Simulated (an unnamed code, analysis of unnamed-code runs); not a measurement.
# Al2O3 (R-3c):V_O, energy along the line between two charge states (+1/0)

Aim: the energy curves of two charge states of V_O in Al2O3 (R-3c) along the line between their structures, and what follows for transitions and capture. Model: a cell of 80 host atoms with 1 O taken out, both states relaxed beforehand.

Method: plane-wave PAW DFT, PBE; two charge states of a defect supercell on the line between their minima, with what follows for optical transitions and capture, in the unnamed code.

## Step 1: Set-up

The cell holds 79 atoms: 32 Al and 47 O. Its edges and angles: a = 10.361 Å, b = 10.361 Å, c = 10.361 Å, α = 55.3°, β = 55.3°, γ = 55.3°. It derives from Al2O3 (space group R-3c). Nearest the centre at fractional (0.625, 0.278, 0.472): Al2 at 1.78 Å, Al41 at 1.79 Å, Al52 at 2.00 Å, Al53 at 2.01 Å, O16 at 2.53 Å, O79 at 2.53 Å, O18 at 2.63 Å, O57 at 2.65 Å.

Screening for the image-charge correction: ε∞ = (3.29, 3.29, 3.26), ε0 = (9.66, 9.66, 11.75), from a response run on this crystal (DFPT, PBEsol) at that run's own cell.

The cell's shortest repeat is 9.6 Å.

Found beforehand by place-levels on the two relaxed states: the level (+1/0) lies 2.73 eV above the valence top of a gap of 5.85 eV (PBE).

## Step 2: Charge 0 at its own minimum

This point is the zero of the line: the relaxed structure of the state that holds the electron.

cc1.q0.l0/input.yaml

```yaml
crystal:
  lattice:
    - [4.80788353, 2.77583285, 8.7484142]
    - [-4.80788353, 2.77583285, 8.7484142]
    - [0.0, -5.5516657, 8.7484142]
  atoms:
    - { symbol: Al, position: [0.32449299796, 0.32529399024, 0.32451341944] }
    - { symbol: Al, position: [0.43673037324, 0.42047074979, 0.42746508539] }
[... 3 atom lines left out ...]
    - { symbol: O, position: [0.47210481546, 0.12578446563, 0.27828749832] }
    - { symbol: O, position: [0.02729995016, 0.37601343652, 0.22269747943] }
[... 3 atom lines left out ...]
    - { symbol: Al, position: [0.32417431335, 0.32483627841, 0.82390987434] }
[... 1 atom line left out ...]
    - { symbol: Al, position: [0.07481291676, 0.07404207534, 0.57403197973] }
    - { symbol: Al, position: [0.17610227179, 0.17640810753, 0.67639682653] }
[... 1 atom line left out ...]
    - { symbol: O, position: [0.47341616854, 0.12654232529, 0.77603043529] }
[... 1 atom line left out ...]
    - { symbol: O, position: [0.37669179175, 0.22126510258, 0.52792182262] }
[... 1 atom line left out ...]
    - { symbol: O, position: [0.28004496073, 0.47161254599, 0.62472528943] }
[... 4 atom lines left out ...]
    - { symbol: O, position: [0.22361205147, 0.52774634684, 0.37442428655] }
    - { symbol: O, position: [0.4728933276, 0.62578708112, 0.27759142054] }
[... 5 atom lines left out ...]
    - { symbol: Al, position: [0.42614328876, 0.92601724579, 0.92669529263] }
[... 5 atom lines left out ...]
    - { symbol: O, position: [0.37522887077, 0.72259462823, 0.52829231219] }
[... 2 atom lines left out ...]
    - { symbol: Al, position: [0.81422362128, 0.32299063572, 0.32993944203] }
    - { symbol: Al, position: [0.92643050275, 0.4259318772, 0.42514392891] }
[... 1 atom line left out ...]
    - { symbol: Al, position: [0.67692348437, 0.17629577061, 0.1760183174] }
    - { symbol: O, position: [0.72183719235, 0.02988633204, 0.37542682229] }
    - { symbol: O, position: [0.97087583415, 0.12571727363, 0.2788186882] }
    - { symbol: O, position: [0.53020307875, 0.37473642214, 0.2212642614] }
    - { symbol: O, position: [0.87568927945, 0.22214997368, 0.02783926123] }
    - { symbol: O, position: [0.77803286986, 0.47284844049, 0.12464109508] }
[... 2 atom lines left out ...]
    - { symbol: Al, position: [0.57384619402, 0.07230409893, 0.57528826886] }
    - { symbol: Al, position: [0.6770678634, 0.17514728787, 0.67814661093] }
    - { symbol: O, position: [0.72209319968, 0.02816866753, 0.87584981258] }
[... 1 atom line left out ...]
    - { symbol: O, position: [0.5290818987, 0.37501170682, 0.72054917646] }
    - { symbol: O, position: [0.87421410179, 0.22251693631, 0.52916757371] }
[... 3 atom lines left out ...]
    - { symbol: Al, position: [0.92674593717, 0.92652609074, 0.42559937658] }
    - { symbol: Al, position: [0.57450342593, 0.57424952526, 0.07391616615] }
    - { symbol: Al, position: [0.67641158096, 0.6765271639, 0.17618728444] }
    - { symbol: O, position: [0.72071126659, 0.5291727076, 0.37570083485] }
[... 5 atom lines left out ...]
    - { symbol: Al, position: [0.82477631446, 0.82374105333, 0.82441862535] }
[... 1 atom line left out ...]
    - { symbol: Al, position: [0.57399498878, 0.5744228287, 0.57414486678] }
[... 3 atom lines left out ...]
    - { symbol: O, position: [0.5288233331, 0.87459250851, 0.72227024048] }
[... 2 atom lines left out ...]
    - { symbol: O, position: [0.777501355, 0.97442307828, 0.6238860132] }
  host:
    repeats: [2, 2, 2]
    atoms:
      - { symbol: Al, position: [0.64788771, 0.64788771, 0.64788771] }
      - { symbol: Al, position: [0.85211229, 0.85211229, 0.85211229] }
      # ... 8 more atoms of the perfect host
basis:
  ecutwfc: 420
  xc_grid: 2
hamiltonian:
  xc: pbe
  pseudopotentials: { kind: paw, paw: { folder: soft_1 } }
kpoints:
  mp_grid: { grid: [1, 1, 1] }
scf:
  occupations: { method: fermi_dirac, width: 0.01 }
  max_iter: 60
output:
  forces: true
  charged_corrections:
    epsilon: [3.29, 3.29, 3.26]
    static_epsilon: [9.66, 9.66, 11.75]
    defect_position: [0.625, 0.278075, 0.471925]
  eigenvalues: true
checkpoint:
  read: "../q0.relax_smeared.run"
  write: "../cc1.q0.l0.run"
  compress: false
  write_wavefunctions: false
  write_every: 100000
```

Command:

```console
> dft run input.yaml --threads 4 --pin off --max-ram 11304MiB --backend cpu --events-out ev --progress --plain --runs-dir out
```

Numbers of over 12 decimals in the logs are rounded to 6 here.

What it wrote:

```text
[... repeated set-up lines and file paths are left out, and long positions are rounded to six places ...]
Engine: dft, aarch64-unknown-linux-gnu
Pseudopotentials: kind: paw
Pseudopotential: Al, paw, valence charge 3, recommended cutoff 420 eV (normal), soft_1/Al.paw
Pseudopotential: O, paw, valence charge 6, recommended cutoff 420 eV (normal), soft_1/O.paw
Functional definition: PBE
  parameter kappa = 0.804
  parameter beta = 0.066725
  exchange = pbe_x(kappa = kappa, mu = beta*pi^2/3)
  correlation = pbe_c(beta = beta)
Crystal: 79 atoms, lattice volume = 700.532 Å³
Basis set: ecut = 420 eV, 13721 PW (Γ), exchange–correlation on 144×144×144 points (8 copies of the dense FFT grid, shifted against one another)
Bands: 268, of which v1, the nominal top of the filled ones, is band 189 counted from 1 (188 counted from 0)
Symmetry: 1 space group operations
Space group: P1 (ITA 1), of the structure as read, at distance tolerance 8.9e-5 Å
k-points: 1
Non-local potential: Al, projectors of the file, l = 0: 2, l = 1: 2, l = 2: 1
Non-local potential: O, projectors of the file, l = 0: 2, l = 1: 2, l = 2: 1
PAW form: soft (Blöchl's): semilocal exchange-correlation on the pseudo side does not see the compensation charge
PAW one-centre angular grid: Al, 110 points (default); XC on 64 Gauss nodes
PAW one-centre angular grid: O, 110 points (default); XC on 64 Gauss nodes
Initial density: read from a saved state, or passed on in memory by an earlier SCF of this step, an earlier step, the calling program or the single point that the run made first
Initial wavefunctions: those read from a saved state, or passed on in memory by an earlier step or the calling program
Functional: x = pbe(κ = 0.804, μ = 0.219515), c = pbe(β = 0.066725)
SCF iter   1: F=—  HF=-43985.313217 eV  |F-HF|=—  |Δ(HF+E_count)|=         —  Δρ=2.76e-6  dr2=4.64e-8  ethr=3.88e-11  ⟨swp⟩=4.0  Hψ=634  notcnv=0
preconditioner: auto → Resta (q_TF=auto, 2.462 Å⁻¹)  ε∞=3.6  [insulator: Δε(μ)=3.882 eV  Ē_g=17.068 eV  σ=0.010 eV  W_gap=1.00  n_scr=174 (ndim 8)  ℏωp=27.3 eV  f_vac=0.000  D(μ)=0.00/eV (n_scr^D=0)  ε∞_Penn≈3.6]
SCF iter   2: F=-43985.313217 eV  HF=-43985.313217 eV  |F-HF|=2.90e-9  |Δ(HF+E_count)|=  8.73e-11  Δρ=1.24e-6  dr2=1.13e-8  ethr=1.23e-11  ⟨swp⟩=3.0  Hψ=602  notcnv=0
SCF 1 converged in 2 iterations: F = -43985.313217 eV  dr2 = 1.13e-8
  greatest PAW one-centre occupation: 0.858 electrons in one spin orbital (limit 2), on the O atom at site 17 (counted from 0), in its partial waves of l = 0
SCF converged after 2 iterations
Free energy (F): -43985.313217 eV
Harris-Foulkes:  -43985.313217 eV  (|F-HF|=2.90e-9)
Internal energy: -43985.313217 eV  (E = F + TS)
E sigma→0 (E₀):  -43985.313217 eV
Fermi energy:    11.418246 eV
--- Per-component energies (eV) ---
  E_band       = 377.156042
  E_kinetic    = 8914.584372
  E_local      = -15965.255846  (includes V_loc(G=0)·N_el)
  E_nonlocal   = 2748.566642
  E_hartree    = 6098.580445
  E_xc         = -4652.012365
  E_vxc        = -5338.649961  (∫ρ·V_xc dr)
  E_paw        = -22692.849417  (= ΣΔE_a)
  E_vpaw       = -2179.287000  (= ΣTr[D̂ρ^β])
  E_aug_tail   = 0.037144  (compensation charges beyond the density's cutoff)
  E_ewald      = -18436.964191
  E_smearing   = -0.000000  (= −TS)
  E_closure    = 0.000000  (closes the sum)
  Σ components = -43985.313217   (vs F -43985.313217, Δ=0.00e0)
--- Forces (eV/Å), atoms counted from 1 ---
  atom   1  Al    -0.00087403     0.00083531     0.00014334
  atom   2  Al     0.00046220     0.00028585    -0.00046381
  [... 13 atoms left out ...]
  atom  16  O      0.00151205     0.00434183    -0.00088950
  [... 1 atom left out ...]
  atom  18  O      0.00144561    -0.00104709     0.00228218
  [... 22 atoms left out ...]
  atom  41  Al    -0.00035575    -0.00189358    -0.00017872
  [... 3 atoms left out ...]
  atom  45  O     -0.00061858    -0.00060551     0.00136833
  [... 6 atoms left out ...]
  atom  52  Al     0.00015831     0.00021891    -0.00092044
  atom  53  Al    -0.00003609     0.00102414     0.00062073
  [... 2 atoms left out ...]
  atom  56  O      0.00073331    -0.00013391    -0.00131116
  atom  57  O      0.00090043    -0.00126358    -0.00070086
  [... 21 atoms left out ...]
  atom  79  O     -0.00388142    -0.00022778     0.00054250
  max |Σ_I F_I| component: 2.99e-6 eV/Å
--- Band table (eV) ---
  k-point 0: bands = ["-11.7328", "-10.8141", "-10.7903", "-10.6829", [... 260 left out ...] "19.9929", "20.0662", "20.0779", "20.0973"]
```

It took 2.8 s on 4 threads of Arm Neoverse V2, shared host; peak memory 0.86 GiB; 10 s of CPU time.

## Step 3: Single points along the line

The two minima differ in many coordinates; the straight line between them reduces these to one, along which both energy curves can be drawn. Points beyond both ends test how harmonic the wells are.

Structures on the straight line R(λ) = R₀ + λ (R₁ − R₀), with the centre of mass held: λ = 0 is the minimum of charge 0, λ = 1 that of charge +1. Each run starts from a saved state.

One of them, charge +1, moment 1, at λ = -0.5:

The input cc1.qp1_M1.lm0.5/input.yaml repeats cc1.q0.l0/input.yaml but for the atoms, which stand at λ = -0.5, and these sections:

```yaml
total_charge: 1
magnetization:
  spin_polarized: true
  initial_magnetization: 1
  spin_locking: { lock_magnetization: hard }
output:
  forces: true
  charged_corrections:
    epsilon: [3.29, 3.29, 3.26]
    static_epsilon: [9.66, 9.66, 11.75]
    defect_position: [0.625, 0.278075, 0.471925]
checkpoint:
  read: "../qp1_M1.relax_smeared.run"
  write: "../cc1.qp1_M1.lm0.5.run"
  compress: false
  write_wavefunctions: false
  write_every: 100000
```

What it wrote:

```text
[...]
Warning: checkpoint.read: the run can stay near the saved state's solution: 79 site(s) moved relative to the saved geometry (max |Δs| = 3.493e-2 fractional); [...]
[...]
Crystal: 79 atoms, lattice volume = 700.532 Å³
Basis set: ecut = 420 eV, 13721 PW (Γ), exchange–correlation on 144×144×144 points (8 copies of the dense FFT grid, shifted against one another)
[...]
E_corr1          = +0.712431  (monopole, q²α_M/2ε̄L, of the cell on which ε is isotropic)
  F Makov-Payne    = n/a  (the rows are of the electrons' constant alone; dft place-levels tells what screens the charge)
  no potential alignment in this run, which stands beside a crystal: run the host's input off dft write-host-input, and read the two finished runs by dft place-levels (neither reads a slab, a wire or a sheet, whose cell leaves a vacuum)
--- Band table (eV) ---
[...]
[key lines of the parts left out:]
SCF converged after 10 iterations
Magnetization: 1.0000 μB (189.0000 up, 188.0000 down)
Free energy (F): -43993.186445 eV
Fermi energy:    7.653860 (↑ 9.809776, ↓ 7.651143) eV
```

The job ended after 15 s (4 threads; peak memory 1.4 GiB).

One of them, charge 0, at λ = -0.5:

The input cc1.q0.lm0.5/input.yaml has the atoms of cc1.qp1_M1.lm0.5/input.yaml; these sections differ:

```yaml
checkpoint:
  read: "../q0.relax_smeared.run"
  write: "../cc1.q0.lm0.5.run"
  compress: false
  write_wavefunctions: false
  write_every: 100000
```

Left out against it: total_charge and magnetization.

What it wrote:

```text
[...]
Crystal: 79 atoms, lattice volume = 700.532 Å³
Basis set: ecut = 420 eV, 13721 PW (Γ), exchange–correlation on 144×144×144 points (8 copies of the dense FFT grid, shifted against one another)
Bands: 268, of which v1, the nominal top of the filled ones, is band 189 counted from 1 (188 counted from 0)
Symmetry: 1 space group operations
[...]
k-points: 1
[...]
atom  45  O     -0.34763868    -0.06917501     0.41265944
  [... 1 atom left out ...]
  atom  47  O      0.14021219    -0.23349648     0.42838533
  [... 4 atoms left out ...]
  atom  52  Al     0.56920028    -0.81217934    -0.92311413
  atom  53  Al     0.41897626    -0.89771250     0.92269632
  [... 3 atoms left out ...]
  atom  57  O     -0.41910175    -0.09495991    -0.59000358
  [... 21 atoms left out ...]
  atom  79  O     -0.59110530     0.37978980    -0.05641213
  max |Σ_I F_I| component: 2.79e-5 eV/Å
--- Band table (eV) ---
[...]
[key lines of the parts left out:]
SCF converged after 7 iterations
Free energy (F): -43985.056502 eV
Fermi energy:    10.922182 eV
```

Run time: 5.6 s. Hardware: 4 threads; peak memory 0.89 GiB.

Energies over each state's lowest point (eV):

```csv
λ,Q (amu½ Å),"charge +1, moment 1",charge 0
-0.5,-0.953,2.2850,0.2567
-0.25,-0.477,1.6008,0.0628
0,0.000,1.0311,0.0000
0.25,0.477,0.5833,0.0599
0.5,0.953,0.2607,0.2343
0.75,1.430,0.0656,0.5145
1,1.907,0.0000,0.8912
1.25,2.384,0.0668,1.3551
1.5,2.860,0.2694,1.8984
```

The 18 points took 2.7 min together, 6.3 s each at the median.

On a common scale the upper curve is charge +1 with an electron at the conduction bottom, so its minimum is set 3.12 eV (gap less level) over that of charge 0.

## Step 4: Configuration-coordinate diagram

Each curve is fitted by a parabola E = ½ Ω² Q² through its own minimum; ħΩ is the phonon energy of the one effective mode and S = relaxation energy / ħΩ its Huang–Rhys factor.

ΔQ = 1.907 amu½ Å, ΔR = 0.379 Å, so the mode's mass is 25.4 amu. Point groups read at 0.1 Å tolerance: 2 (lower state), 2 (upper state).

```csv
state,ħΩ (meV),relaxation energy (eV),S,largest miss of the parabola (meV)
"charge +1, moment 1",48.5,1.031,21.28,14.1
charge 0,44.5,0.891,20.04,41.7
```

The fit is rough: for the lower state it misses by up to 42 meV, the two points next to the minimum give ħΩ = 48 meV, and relaxation energy and ΔQ alone give 45 meV.

Move from the lower to the upper state's minimum by atom:

```csv
atom,x (Å),y (Å),z (Å),size
Al2,-0.178,0.005,-0.120,0.215
Al41,0.084,0.157,0.120,0.215
Al52,0.022,-0.060,-0.057,0.086
Al53,0.041,-0.049,0.057,0.086
Al4,0.049,0.029,0.003,0.057
Al33,-0.050,-0.028,-0.003,0.057
Al42,-0.003,-0.005,0.047,0.047
Al1,0.006,0.001,-0.047,0.047
O16,0.005,0.043,-0.009,0.044
O79,-0.040,0.017,0.009,0.044
O7,0.032,0.019,0.018,0.041
O25,-0.032,-0.018,-0.018,0.041
```

## Step 5: Vertical changes of charge, corrected

In an optical transition the ions can't follow, so only the electrons screen the change of charge; place-levels corrects the end points with that in mind.

cc1.vertical.yaml

```yaml
host:
  run: host.point.run
states: [q0.point.run, qp1_M1.point.run, qp2.point.run]
geometry_from:
  q0.point.run: q0.relax_smeared.run
  qp1_M1.point.run: qp1_M1.relax_smeared.run
  qp2.point.run: qp2.relax_smeared.run
  host.point.run: host.relax.run
  cc1.qp1_M1.l1.run: qp1_M1.relax_smeared.run
  cc1.q0.l0.run: q0.relax_smeared.run
chemical_potentials:
  O:
    energy: -564.975157
    dataset: <sha256 of the dataset>
epsilon: [3.29, 3.29, 3.26]
static_epsilon: [9.66, 9.66, 11.75]
vertical:
  - { from: cc1.qp1_M1.l1.run, to: cc1.q0.l1.run, alignment: { sites: { defect_position: [0.625, 0.278075, 0.471925] } } }
  - { from: cc1.q0.l0.run, to: cc1.qp1_M1.l0.run, alignment: { sites: { defect_position: [0.625, 0.278075, 0.471925] } } }
```

Command:

```console
> dft place-levels cc1.vertical.yaml -- --threads 4 --pin off --max-ram 11304MiB
```

What it wrote:

```text
[...]
(+2/+1) 2.244 eV above the valence edge, 3.607 eV under the conduction edge
(+1/0) 2.729 eV above the valence edge, 3.121 eV under the conduction edge
formation energy of charge +2: +1.546 eV with the Fermi level at the valence edge
formation energy of charge +1: +3.790 eV with the Fermi level at the valence edge
formation energy of charge 0: +6.519 eV with the Fermi level at the valence edge
vertical +1 to 0: -1.793 eV against the conduction edge, +4.057 eV against the valence edge
  from vertical[0].from (cc1.qp1_M1.l1.run) to vertical[0].to (cc1.q0.l1.run): correction +0.347 eV (with +0.000 eV of the moments' energy among images, +0.000 omitted), at epsilon [3.29, 3.29, 3.26], the first's at [9.66, 9.66, 11.75]; [...]
  one-particle level at charge +1: +3.411 eV over the valence edge, correction -0.294 eV
  of that level: its mesh has one k-point along a cell vector, or a list of points, so that it can be tenths of an eV off: output.eigenstates.nscf_kmesh removes part of the error, and two divisions an axis in kpoints.mp_grid remove most of it
[...]
charge 0: +0.000 eV for its dipole among its images, +0.002 omitted
  of states[2] (qp2.point.run): how wide its charge is, is not read beside other atoms or cores, and a band state would take no correction. [...]
  of states[1] (qp1_M1.point.run): how wide its charge is, is not read beside other atoms or cores, and a band state would take no correction. [...]
  of states[0] (q0.point.run): its only k-point is the zone centre, where a defect's energies can be off by tenths of an eV or more: see "From the zone centre to a mesh" in the quickstart
  of vertical[0].from (cc1.qp1_M1.l1.run): its only k-point is the zone centre, where a defect's energies can be off by tenths of an eV or more: see "From the zone centre to a mesh" in the quickstart; stability_check_not_made
  of vertical[0].to (cc1.q0.l1.run): its only k-point is the zone centre, where a defect's energies can be off by tenths of an eV or more: see "From the zone centre to a mesh" in the quickstart
  of vertical[1].from (cc1.q0.l0.run): its only k-point is the zone centre, where a defect's energies can be off by tenths of an eV or more: see "From the zone centre to a mesh" in the quickstart
  of vertical[1].to (cc1.qp1_M1.l0.run): its only k-point is the zone centre, where a defect's energies can be off by tenths of an eV or more: see "From the zone centre to a mesh" in the quickstart
```

It took 0.29 s on 4 threads.

Vertical changes of charge, corrected (eV). The first two columns give the cost with the electron taken from or given to that edge; the vertical level is the first column, with its sign turned where an electron leaves. One-particle levels count from the valence top, with their correction in brackets; a star marks one that the program finds not clear of the host's bands.

```csv
charges,"cost, electron at the valence top","cost, electron at the conduction bottom",correction,"one-particle level, first charge",second charge
+1 to 0,4.06,-1.79,0.35,3.41 (-0.29),4.86 (+0.99)
0 to +1,-1.24,4.61,0.55,2.25 (+0.11),0.44 (-1.21)
```

[end of part 1 of 3]

[Logs are printed without paths, hosts, clocks, repeated set-up lines and the standing remarks that a program may print on its own settings, such as how far it seeks lower states.]

[Hosts, paths, dates, database ids (printed as entryN), source tags and the programs' standing remarks are cut or masked in the printed files.]

[For some hosts the program warned that the k-mesh of the response run may be too coarse for force constants and the static dielectric constant; such warnings are not shown here.]
